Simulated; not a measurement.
# Magnetic state of GdNi from several starts

Does GdNi prefer parallel or opposed moments?

Method: PBEsol with U = 6 eV on Gd f; plane-wave spin-polarised DFT, collinear, default PAW files, self-consistent single point.

Most raw output is cut from this account.

### Step 1. The structure

Symmetry: Cmcm, No. 63, orthorhombic system. Conventional cell: a = 3.778 Å, b = 10.365 Å, c = 4.221 Å, α = 90.00°, β = 90.00°, γ = 90.00°. Nearest to Gd lie 7 Ni at 2.90 to 2.99 Å. Nearest to Ni lie 2 Ni at 2.58 Å and 7 Gd at 2.90 to 2.99 Å. Farther neighbours are not listed.

### Step 2. Order 1, typed as ferro ++++

The first start has every moment pointing the same way.

input.yaml

```yaml
crystal:
  lattice:
    - [1.889, -5.1825, 0.0]
    - [1.889, 5.1825, 0.0]
    - [0.0, 0.0, 4.221]
  atoms:
    - { symbol: Gd, position: [0.86, 0.14, 0.25], spin: 7.0 }
    - { symbol: Gd, position: [0.14, 0.86, 0.75], spin: 7.0 }
    - { symbol: Ni, position: [0.572, 0.428, 0.25], spin: 1.0 }
    - { symbol: Ni, position: [0.428, 0.572, 0.75], spin: 1.0 }
magnetization:
  spin_polarized: true
kpoints:
  mp_grid: { grid: [10, 10, 10] }
hamiltonian:
  xc: pbesol
  hubbard: { sites: [{ species: Gd, l: f, u_eff: 6.0 }] }
scf:
  occupations: { method: fermi_dirac, width: 0.05 }
  lower_state_search: "off"
checkpoint:
  write: ground.run
  compress: false
  write_wavefunctions: false
  write_every: 100000
output:
  write_density: true
  write_potential: true
  elf: true
  volumetric_format: npy
```

Command:

```sh
$ dft run input.yaml --threads 4 --pin off --max-ram 8192MiB --backend cpu --events-out ev --progress --plain --runs-dir out
```

Elapsed: 52 s, on 4 threads of Arm Neoverse V1, shared host; peak memory 1.4 GiB.

Site moment by atom:

```csv
atom,site moment (μB)
Gd1,7.12
Gd2,7.12
Ni3,-0.11
Ni4,-0.11
```

The run ends ferromagnetic, with moments up to 7.12 μB; some typed moments fell under 0.15 μB.

Spin density in the bc plane of the conventional cell at fractional x = 0.000, with atoms of Gd and Ni within 0.2 Å of it.

Ten even steps from '_' (0 e/Å³) to '@' (13 e/Å³), each cell a mean:
```
__________________________________________________________
______________________________________________..==++::____
______________________________________________::%%@@==____
______________________________________________..==++::____
__________________________________________________________
__________________________________________________________
______..::..______________________________________________
____..**%%--______________________________________________
____..**@@==______________________________________________
______..::..______________________________________________
__________________________________________________________
```
Columns run along b (10.4 Å), rows up along c (4.2 Å), edges of the conventional cell, whose origin can differ from the input's. Atoms in or near the plane, at fractional coordinates: Gd at (0.14, 0.25), Gd at (0.86, 0.75), Ni at (0.43, 0.25), Ni at (0.57, 0.75).

Valence density in the bc plane of the conventional cell at fractional x = 0.000, with atoms of Gd and Ni within 0.2 Å of it. It is the smooth field of the valence electrons, not physical close to the nuclei.

Values in e/Å³, 6 rows by 16 columns, each cell a mean:
```
 0  0  0  0  0  0  0  0  2  6  1  0  1  4  3  0
 0  0  0  0  0  0  0  0 10 29  2  0  2  9  8  1
 0  0  0  0  0  0  0  0  1  2  0  0  0  2  2  0
 0  2  5  1  0  0  4  4  0  0  0  0  0  0  0  0
 0  5 11  3  0  1 21 19  1  0  0  0  0  0  0  0
 0  1  3  1  0  0  2  2  0  0  0  0  0  0  0  0
```
Columns run along b (10.4 Å), rows up along c (4.2 Å), edges of the conventional cell, whose origin can differ from the input's. Atoms in or near the plane, at fractional coordinates: Gd at (0.14, 0.25), Gd at (0.86, 0.75), Ni at (0.43, 0.25), Ni at (0.57, 0.75).

ELF in the bc plane of the conventional cell at fractional x = 0.000, with atoms of Gd and Ni within 0.2 Å of it. It is the smooth field of the valence electrons, not physical close to the nuclei.

Values, 6 rows by 16 columns, each cell a mean:
```
0.16 0.17 0.16 0.16 0.27 0.35 0.35 0.29 0.23 0.29 0.28 0.29 0.37 0.72 0.68 0.25
0.21 0.31 0.29 0.29 0.24 0.20 0.29 0.25 0.35 0.52 0.26 0.24 0.56 0.61 0.70 0.43
0.14 0.16 0.19 0.14 0.27 0.40 0.33 0.28 0.22 0.25 0.31 0.31 0.28 0.63 0.57 0.19
0.17 0.61 0.74 0.50 0.24 0.31 0.27 0.26 0.25 0.35 0.35 0.30 0.17 0.15 0.17 0.18
0.27 0.75 0.54 0.68 0.24 0.25 0.45 0.44 0.23 0.31 0.21 0.22 0.28 0.29 0.31 0.26
0.14 0.48 0.65 0.38 0.25 0.35 0.25 0.23 0.26 0.32 0.39 0.33 0.15 0.18 0.17 0.15
```
Columns run along b (10.4 Å), rows up along c (4.2 Å), edges of the conventional cell, whose origin can differ from the input's. Atoms in or near the plane, at fractional coordinates: Gd at (0.14, 0.25), Gd at (0.86, 0.75), Ni at (0.43, 0.25), Ni at (0.57, 0.75).

### Step 3. Start 2: antiferro +−+−

Now an order with opposed moments, at the same cutoff and smearing.

input.yaml, the sections that differ from step 2:

```yaml
crystal:
  lattice:
    - [1.889, -5.1825, 0.0]
    - [1.889, 5.1825, 0.0]
    - [0.0, 0.0, 4.221]
  atoms:
    - { symbol: Gd, position: [0.86, 0.14, 0.25], spin: 7.0 }
    - { symbol: Gd, position: [0.14, 0.86, 0.75], spin: -7.0 }
    - { symbol: Ni, position: [0.572, 0.428, 0.25], spin: 1.0 }
    - { symbol: Ni, position: [0.428, 0.572, 0.75], spin: -1.0 }
# magnetization, kpoints, hamiltonian, scf, checkpoint: as in step 2
# output: removed
```

Wall time 98 s (4 threads); peak memory 1.5 GiB; 6.4 min of CPU time.

Site moment by atom:

```csv
atom,site moment (μB)
Gd1,7.07
Gd2,-7.07
Ni3,0.01
Ni4,-0.01
```

The run ends antiferromagnetic, with moments up to 7.07 μB; some typed moments fell under 0.15 μB, 8.31 meV an atom above the first run in free energy.

### Step 4. Run 3 (antiferro +−−+)

A self-consistent run from these starting moments shows which magnetic state they lead to.

input.yaml, the sections that differ from step 3:

```yaml
crystal:
  lattice:
    - [1.889, -5.1825, 0.0]
    - [1.889, 5.1825, 0.0]
    - [0.0, 0.0, 4.221]
  atoms:
    - { symbol: Gd, position: [0.86, 0.14, 0.25], spin: 7.0 }
    - { symbol: Gd, position: [0.14, 0.86, 0.75], spin: -7.0 }
    - { symbol: Ni, position: [0.572, 0.428, 0.25], spin: -1.0 }
    - { symbol: Ni, position: [0.428, 0.572, 0.75], spin: 1.0 }
# magnetization, kpoints, hamiltonian, scf, checkpoint: as in step 3
```

The job ended after 96 s (4 threads; peak memory 1.5 GiB).

Site moment by atom:

```csv
atom,site moment (μB)
Gd1,7.07
Gd2,-7.07
Ni3,0.01
Ni4,-0.01
```

The run ends antiferromagnetic, with moments up to 7.07 μB; some typed moments fell under 0.15 μB, 8.31 meV an atom above the first run in free energy.

### Step 5. Order 4, typed as antiferro q=(0,1/2,0) +−+−−+−+

Wavevectors q are in fractions of the reciprocal vectors of the first cell as typed.

This order needs a doubled cell of 8 atoms.

input.yaml, the sections that differ from step 4:

```yaml
crystal:
  lattice:
    - [1.889, -5.1825, 0.0]
    - [3.778, 10.365, 0.0]
    - [0.0, 0.0, 4.221]
  atoms:
    - { symbol: Gd, position: [0.86, 0.07, 0.25], spin: 7.0 }
    - { symbol: Gd, position: [0.86, 0.57, 0.25], spin: -7.0 }
    - { symbol: Gd, position: [0.14, 0.43, 0.75], spin: 7.0 }
    - { symbol: Gd, position: [0.14, 0.93, 0.75], spin: -7.0 }
    - { symbol: Ni, position: [0.572, 0.214, 0.25], spin: -1.0 }
    - { symbol: Ni, position: [0.572, 0.714, 0.25], spin: 1.0 }
    - { symbol: Ni, position: [0.428, 0.286, 0.75], spin: -1.0 }
    - { symbol: Ni, position: [0.428, 0.786, 0.75], spin: 1.0 }
kpoints:
  mp_grid: { grid: [10, 5, 10] }
# magnetization, hamiltonian, scf, checkpoint: as in step 4
```

It took 4.1 min on 4 threads; peak memory 4.2 GiB; 16 min of CPU time.

The run ends antiferromagnetic, with moments up to 7.09 μB; some typed moments fell under 0.15 μB, 3.83 meV an atom above the first run in free energy.

### Step 6. Start 5: antiferro q=(0,1/2,0) +−+−+−−+

The cell is doubled to 8 atoms to hold this order.

Changes to input.yaml since step 5:

```diff
@@ -10,4 +10,4 @@
     - { symbol: Gd, position: [0.14, 0.93, 0.75], spin: -7.0 }
-    - { symbol: Ni, position: [0.572, 0.214, 0.25], spin: -1.0 }
-    - { symbol: Ni, position: [0.572, 0.714, 0.25], spin: 1.0 }
+    - { symbol: Ni, position: [0.572, 0.214, 0.25], spin: 1.0 }
+    - { symbol: Ni, position: [0.572, 0.714, 0.25], spin: -1.0 }
     - { symbol: Ni, position: [0.428, 0.286, 0.75], spin: -1.0 }
```

Elapsed: 6.5 min, on 4 threads; peak memory 4.4 GiB.

Residual by cycle:

cycle, log10 residual and a bar from the least value:
```
        1        1.8 ##############################
        3        1.0 ############################
        5       -1.1 #####################
        7       -0.1 ########################
        9       -2.6 ################
       11       -2.7 ################
       13       -1.5 ####################
       15       -4.5 ##########
       17       -4.1 ###########
       19       -4.9 ########
       21       -6.9 ##
       23       -7.6
```

The run was cut off at its time limit.

After 23 cycles the residual stands at 2.7e-8.

### Step 7. Run 6 (antiferro q=(0,1/2,1/2) +−+−−+−+)

The cell is doubled to 8 atoms to hold this order.

This run holds the same structure in another cell (c 4.221 → 6.946 Å, α 90.0 → 37.4°, β 90.0 → 127.4°).

input.yaml, the sections that differ from step 6:

```yaml
crystal:
  lattice:
    - [1.889, -5.1825, 0.0]
    - [3.778, 10.365, 0.0]
    - [1.889, 5.1825, 4.221]
  atoms:
    - { symbol: Gd, position: [0.86, 0.945, 0.25], spin: 7.0 }
    - { symbol: Gd, position: [0.86, 0.445, 0.25], spin: -7.0 }
    - { symbol: Gd, position: [0.14, 0.055, 0.75], spin: 7.0 }
    - { symbol: Gd, position: [0.14, 0.555, 0.75], spin: -7.0 }
    - { symbol: Ni, position: [0.572, 0.089, 0.25], spin: -1.0 }
    - { symbol: Ni, position: [0.572, 0.589, 0.25], spin: 1.0 }
    - { symbol: Ni, position: [0.428, 0.911, 0.75], spin: -1.0 }
    - { symbol: Ni, position: [0.428, 0.411, 0.75], spin: 1.0 }
# magnetization, kpoints, hamiltonian, scf, checkpoint: as in step 6
```

Wall time 3.1 min (4 threads); peak memory 5.7 GiB.

The run ends antiferromagnetic, with moments up to 7.09 μB; some typed moments fell under 0.15 μB, 4.99 meV an atom above the first run in free energy.

### Step 8. Ranking

Lowest of the starts tried; no proof of the ground state; magnetic atoms are those with over 0.25 μB in the lowest state with moments; «order kept» is no where a typed moment turned over or fell under 0.15 μB. Ranking, by row:

```csv
typed order,final state,order kept,energy over the lowest (meV an atom),energy (meV a magnetic atom),largest moment (μB),net moment (μB a cell),atoms
ferro ++++,ferromagnetic,no,0,0,7.124,14.68,4
"antiferro q=(0,1/2,0) +-+--+-+",antiferromagnetic,no,3.834,7.668,7.094,0,8
"antiferro q=(0,1/2,1/2) +-+--+-+",antiferromagnetic,no,4.99,9.981,7.087,0,8
antiferro +--+,antiferromagnetic,no,8.305,16.61,7.07,0,4
antiferro +-+-,antiferromagnetic,no,8.305,16.61,7.07,0,4
```

### Step 9. Outcome

- lowest state found: ferromagnetic (typed ferro ++++)
- largest site moment in that state: 7.12 μB
- net moment a cell in that state: 14.7 μB
- next state: antiferromagnetic, 7.67 meV a magnetic atom higher

What this shows: Of the runs that finished, the ferromagnetic state from the start «ferro ++++» lies lowest, with moments up to 7.12 μB, 7.7 meV a magnetic atom below the next, an antiferromagnetic state. Not in the ranking, since the run did not finish: «antiferro q=(0,1/2,0) +−+−+−−+».

To bear in mind: Only free energies at a smearing of 0.05 eV are compared; with states at the Fermi level the differences shift at zero width. Only 4 distinct collinear end states were compared; further patterns, canted and longer-period orders are not in the ranking. The cell is a database entry; whether it is the phase that this substance takes at low temperature was not checked, so the results belong to this structure alone. The program's own search for lower states was off in the run that this rests on. The 4f shell is half filled, so it carries no orbital moment to first order.

[Logs and program files are shortened in this print: banners, set-up blocks, solver, clock and traceback lines can be left out without a mark of their own.]

[Logs are printed without paths, hosts, clocks, repeated set-up lines and the standing remarks that a program may print on its own settings, such as how far it seeks lower states.]

[Hosts, paths, dates, database ids (printed as entryN), source tags and the programs' standing remarks are cut or masked in the printed files.]

[Where a cell is said to come from a database of computed structures, the database is the Materials Project.]
